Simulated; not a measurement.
# Moving the knobs of a GW run on In2S3 (R-3c), part 2 of 2

Aim: change settings of a G0W0 run on In2S3 (R-3c) and see what moves.

G0W0 on PBEsol, plane waves, PAW. Known limits of the many-body steps: not at the basis limit; mesh may overstate the screening; no spin-orbit coupling; coarse k mesh.

So far. Step 2 (The base run: 2×2×2 mesh, 510 empty bands, screening to …): The gap on the mesh goes from 0.65 eV to 1.30 eV, a correction of +0.65 eV. Between the two edge states, bare exchange in place of the xc potential would open the gap by 7.12 eV, and correlation takes back 6.46 eV.

**4. Variant: all filled levels at the zone centre**

Contents of input.yaml:

```yaml
crystal:
  lattice:
    - [3.2805, 1.8939975581, 5.8566666667]
    - [-3.2805, 1.8939975581, 5.8566666667]
    - [0.0, -3.7879951162, 5.8566666667]
  atoms:
    - { symbol: In, position: [0.3554877276, 0.3554877276, 0.3554877276] }
    - { symbol: In, position: [0.1445122724, 0.1445122724, 0.1445122724] }
    - { symbol: In, position: [0.6445122724, 0.6445122724, 0.6445122724] }
    - { symbol: In, position: [0.8554877276, 0.8554877276, 0.8554877276] }
    - { symbol: S, position: [0.5471086967, 0.9528913033, 0.25] }
    - { symbol: S, position: [0.25, 0.5471086967, 0.9528913033] }
    - { symbol: S, position: [0.9528913033, 0.25, 0.5471086967] }
    - { symbol: S, position: [0.4528913033, 0.0471086967, 0.75] }
    - { symbol: S, position: [0.75, 0.4528913033, 0.0471086967] }
    - { symbol: S, position: [0.0471086967, 0.75, 0.4528913033] }
kpoints:
  mp_grid: { grid: [2, 2, 2] }
hamiltonian:
  xc: pbesol
scf:
  occupations: { method: fixed }
gw:
  n_empty_bands: 495
  ecut_chi: 100
  qp_bands: [lowest, c2]
  qp_kpoints: [[0, 0, 0]]
  screening: { model: contour_deformation }
```

Run with:

```sh
dft run input.yaml --threads 3 --pin off --max-ram 92160MiB --backend cuda --events-out ev --progress --plain --runs-dir out --devices 1 --max-vram 13GiB
```

Numbers of over 12 decimals in the logs are rounded to 6 here.

Output:

```text
GPUs: using 1 of 1 available (devices: 1).
[...]
GPU FFT provider: cuFFT
GPU libraries: cuBLAS 13.8.2, cuFFT 12.4.0, cuSOLVER 12.3.4
Crystal: 10 atoms, lattice volume = 218.334 Å³
Basis set: ecut = 420 eV, 4243 PW (Γ)
Bands: 54, of which v1, the nominal top of the filled ones, is band 44 counted from 1 (43 counted from 0)
Symmetry: 12 space group operations
[...]
k-points: 4 of 8
[...]
GPU buffer pool allocated for 110592 grid points (all kernels)
[...]
SCF iter   1: F=—  HF=-27416.503250 eV  |F-HF|=—  |Δ(HF+E_count)|=         —  Δρ=4.79e-3  dr2=6.03e-2  ethr=1.77e-3  ⟨swp⟩=5.0  Hψ=693  notcnv=0  defer=31
[...]
SCF iter   6: F=-27416.484447 eV  HF=-27416.484447 eV  |F-HF|=9.35e-8  |Δ(HF+E_count)|=   2.00e-6  Δρ=5.24e-6  dr2=7.63e-8  ethr=1.14e-10  ⟨swp⟩=9.8  Hψ=910  notcnv=0
SCF 1 converged in 6 iterations: F = -27416.484447 eV  dr2 = 7.63e-8
[...]
G₀W₀ screening: q 1/4
[... further progress lines ...]
[...]
SCF converged after 6 iterations
Free energy (F): -27416.484447 eV
[...]
Internal energy: -27416.484447 eV  (E = F + TS)
E sigma→0 (E₀):  -27416.484447 eV
Fermi energy:    6.861988 eV
[...]
--- Band table (eV) ---
  k-point 0: bands = [... 40 lower, 6.7488, 6.7488, 6.7986, 6.7986, 7.5071, 9.4223, 9.8533, 11.9458, ... 6 higher]
  k-point 1: bands = [... 40 lower, 6.0406, 6.0406, 6.8430, 6.8430, 9.2720, 9.2720, 10.1856, 10.1856, ... 6 higher]
  k-point 2: bands = [... 40 lower, 6.1130, 6.4242, 6.8139, 6.8620, 9.6839, 9.7652, 9.8193, 10.5906, ... 6 higher]
[...]
0     4     -6.9020   -39.7869     7.1246   -30.9566  0.6691    -8.4707    -8.6077  root ?
     0     5     -6.7414   -41.5451     6.8953   -32.7013  0.6889    -8.5654    -8.6899  root ?
     0     6     -6.7414   -41.5451     6.8953   -32.7013  0.6889    -8.5654    -8.6899  root ?
     0     7     -6.7399   -40.4780     6.8885   -31.7747  0.6778    -8.4271    -8.5548  root ?
     0     8     -6.7080   -41.7001     6.8992   -32.8429  0.6885    -8.5389    -8.6660  root ?
[...]
0    18     -6.5501   -42.0053     6.7345   -33.2959  0.6924    -8.4172    -8.5251  root ?
     0    19     -6.5501   -42.0053     6.7345   -33.2959  0.6924    -8.4172    -8.5251  root ?
     0    20     -6.5434   -42.0599     6.7377   -33.3411  0.6927    -8.4158    -8.5247  root ?
     0    21     -6.2451   -23.6102     8.1347   -15.4904  0.5453    -6.2301    -6.2301  root ?
     0    22     -4.4811   -25.2821     7.5042   -17.6196  0.6087    -4.6406    -4.6394  root
     0    23     -4.1826   -26.2095     7.3594   -18.6133  0.6222    -4.4234    -4.4193  root
     0    24     -4.1826   -26.2095     7.3594   -18.6133  0.6222    -4.4234    -4.4193  root
     0    25     -3.4689   -27.9208     7.0762   -20.4770  0.6431    -3.8464    -3.8365  root
     0    26     -3.4689   -27.9208     7.0762   -20.4770  0.6431    -3.8464    -3.8365  root
     0    27      0.4075   -18.1796     4.0917   -13.7008  0.7000     0.0044     0.0204  root
     0    28      0.7640   -18.0297     3.9907   -13.6685  0.6938     0.3867     0.3936  root
     0    29      2.5077   -17.4170     3.0876   -14.0122  0.7818     2.1921     2.1905  root
[...]
0    43      6.7986   -18.3441     2.4581   -15.5900  0.7028     6.4972     6.5026  root
     0    44      6.7986   -18.3441     2.4581   -15.5900  0.7028     6.4972     6.5026  root
     0    45      7.5071   -11.7877    -4.0271   -16.1651  0.7441     7.8646     7.8574  root
     0    46      9.4223   -11.1842    -3.6854   -15.1317  0.7232     9.6881     9.6843  root
```

The job ended after 10 s (1 × NVIDIA H100 80GB HBM3 (shared by 6 runs) with 3 threads of AMD EPYC 7R13 (Zen 3), shared host; peak memory 1.4 GiB).

Absolute levels on the run's own zero. QP, by row, the first 40 of 46 rows:

| k index | band | KS (eV) | Sigma_x (eV) | Sigma_c (eV) | Vxc (eV) | Z | QP linearised (eV) | QP (eV) | source | doubts |
| --- | --- | --- | --- | --- | --- | --- | --- | --- | --- | --- |
| 0 | 1 | -7.14 | -38.56 | 7.458 | -29.66 | 0.6645 | -8.561 | -8.575 | root | sigma_c_rises |
| 0 | 2 | -7.14 | -38.56 | 7.458 | -29.66 | 0.6645 | -8.561 | -8.575 | root | sigma_c_rises |
| 0 | 3 | -6.902 | -39.79 | 7.125 | -30.96 | 0.6691 | -8.471 | -8.608 | root | energies_apart |
| 0 | 4 | -6.902 | -39.79 | 7.125 | -30.96 | 0.6691 | -8.471 | -8.608 | root | energies_apart |
| 0 | 5 | -6.741 | -41.55 | 6.895 | -32.7 | 0.6889 | -8.565 | -8.69 | root | energies_apart |
| 0 | 6 | -6.741 | -41.55 | 6.895 | -32.7 | 0.6889 | -8.565 | -8.69 | root | energies_apart |
| 0 | 7 | -6.74 | -40.48 | 6.888 | -31.77 | 0.6778 | -8.427 | -8.555 | root | energies_apart |
| 0 | 8 | -6.708 | -41.7 | 6.899 | -32.84 | 0.6885 | -8.539 | -8.666 | root | energies_apart |
| 0 | 9 | -6.708 | -41.7 | 6.899 | -32.84 | 0.6885 | -8.539 | -8.666 | root | energies_apart |
| 0 | 10 | -6.668 | -41.11 | 6.791 | -32.42 | 0.6871 | -8.453 | -8.572 | root | energies_apart |
| 0 | 11 | -6.596 | -41.83 | 6.754 | -33.11 | 0.692 | -8.458 | -8.566 | root | energies_apart |
| 0 | 12 | -6.596 | -41.83 | 6.754 | -33.11 | 0.692 | -8.458 | -8.566 | root | energies_apart |
| 0 | 13 | -6.594 | -41.8 | 6.737 | -33.08 | 0.6932 | -8.46 | -8.567 | root | energies_apart |
| 0 | 14 | -6.592 | -41.78 | 6.737 | -33.08 | 0.692 | -8.452 | -8.559 | root | energies_apart |
| 0 | 15 | -6.592 | -41.78 | 6.737 | -33.08 | 0.692 | -8.452 | -8.559 | root | energies_apart |
| 0 | 16 | -6.585 | -41.88 | 6.746 | -33.16 | 0.692 | -8.449 | -8.557 | root | energies_apart |
| 0 | 17 | -6.585 | -41.88 | 6.746 | -33.16 | 0.692 | -8.449 | -8.557 | root | energies_apart |
| 0 | 18 | -6.55 | -42.01 | 6.734 | -33.3 | 0.6924 | -8.417 | -8.525 | root | energies_apart |
| 0 | 19 | -6.55 | -42.01 | 6.734 | -33.3 | 0.6924 | -8.417 | -8.525 | root | energies_apart |
| 0 | 20 | -6.543 | -42.06 | 6.738 | -33.34 | 0.6927 | -8.416 | -8.525 | root | energies_apart |
| 0 | 21 | -6.245 | -23.61 | 8.135 | -15.49 | 0.5453 | -6.23 | -6.23 | root | z_under_floor |
| 0 | 22 | -4.481 | -25.28 | 7.504 | -17.62 | 0.6087 | -4.641 | -4.639 | root |  |
| 0 | 23 | -4.183 | -26.21 | 7.359 | -18.61 | 0.6222 | -4.423 | -4.419 | root |  |
| 0 | 24 | -4.183 | -26.21 | 7.359 | -18.61 | 0.6222 | -4.423 | -4.419 | root |  |
| 0 | 25 | -3.469 | -27.92 | 7.076 | -20.48 | 0.6431 | -3.846 | -3.837 | root |  |
| 0 | 26 | -3.469 | -27.92 | 7.076 | -20.48 | 0.6431 | -3.846 | -3.837 | root |  |
| 0 | 27 | 0.4075 | -18.18 | 4.092 | -13.7 | 0.7 | 0.0044 | 0.0204 | root |  |
| 0 | 28 | 0.764 | -18.03 | 3.991 | -13.67 | 0.6938 | 0.3867 | 0.3936 | root |  |
| 0 | 29 | 2.508 | -17.42 | 3.088 | -14.01 | 0.7818 | 2.192 | 2.191 | root |  |
| 0 | 30 | 2.631 | -17.32 | 3.623 | -13.36 | 0.7167 | 2.289 | 2.289 | root |  |
| 0 | 31 | 2.631 | -17.32 | 3.623 | -13.36 | 0.7167 | 2.289 | 2.289 | root |  |
| 0 | 32 | 3.253 | -17.33 | 3.471 | -13.55 | 0.7056 | 2.945 | 2.948 | root |  |
| 0 | 33 | 3.871 | -17.33 | 3.563 | -13.47 | 0.6286 | 3.58 | 3.582 | root |  |
| 0 | 34 | 3.871 | -17.33 | 3.563 | -13.47 | 0.6286 | 3.58 | 3.582 | root |  |
| 0 | 35 | 4.236 | -16.52 | 3.4 | -12.81 | 0.6253 | 3.913 | 3.921 | root |  |
| 0 | 36 | 6.051 | -18.43 | 2.447 | -15.69 | 0.7062 | 5.747 | 5.753 | root |  |
| 0 | 37 | 6.051 | -18.43 | 2.447 | -15.69 | 0.7062 | 5.747 | 5.753 | root |  |
| 0 | 38 | 6.385 | -18.01 | 2.355 | -15.39 | 0.7056 | 6.113 | 6.117 | root |  |
| 0 | 39 | 6.416 | -18.22 | 2.648 | -15.25 | 0.6939 | 6.082 | 6.089 | root |  |
| 0 | 40 | 6.416 | -18.22 | 2.648 | -15.25 | 0.6939 | 6.082 | 6.089 | root |  |

Against the base:

| setting | base | variant |
| --- | --- | --- |
| empty bands | 510 | 495 |
| screening cutoff (eV) | 102 | 100 |
| levels asked | v3 to c3 | lowest to c2 |
| points asked | band edges | [[0, 0, 0]] |

**5. Summary of results**

* base: 1.30 eV, 11 s
* low screening cutoff: 1.25 eV, 12 s
* all filled levels at the zone centre: direct gap at the listed points 1.35 eV, 10 s

**Reading.** Low screening cutoff: the gap moves by −0.05 eV; such settings are too crude to quote. The variant differs from the base in empty bands and screening cutoff together, so the change can't be laid to one of them. All filled levels at the zone centre: only the listed points were computed; the least direct gap there is 1.35 eV, with empty bands, screening cutoff, levels asked and points asked changed against the base. All runs here use a coarse mesh and modest cutoffs; they test settings and are not final values. The 2×2×2 mesh is coarse for this cell (its supercell is 14 Å along the shortest edge). The RPA ε∞ on it, from the PBEsol start, is 23.26 and 30.68; such meshes misread the long-range screening, most where the gap is narrow. The RPA ε∞ on this mesh reaches over 25; with a narrow direct gap a coarse mesh can overstate it, and the correction is then too small. The many-body steps are scalar-relativistic: spin-orbit coupling is not in them.

[Paths, hosts, dates, memory and timing lines, banners, echoed tables and standing remarks are left out of the program output.]

[Logs are printed without paths, hosts, clocks, repeated set-up lines and the standing remarks that a program may print on its own settings, such as how far it seeks lower states.]

[Runs of the session that timed out or met a known fault of the program may be left out.]

[Cells called generated may have been cut or substituted from an entry of the Crystallography Open Database or the Materials Project.]

[Hosts, paths, dates, database ids (printed as entryN), source tags and the programs' standing remarks are cut or masked in the printed files.]
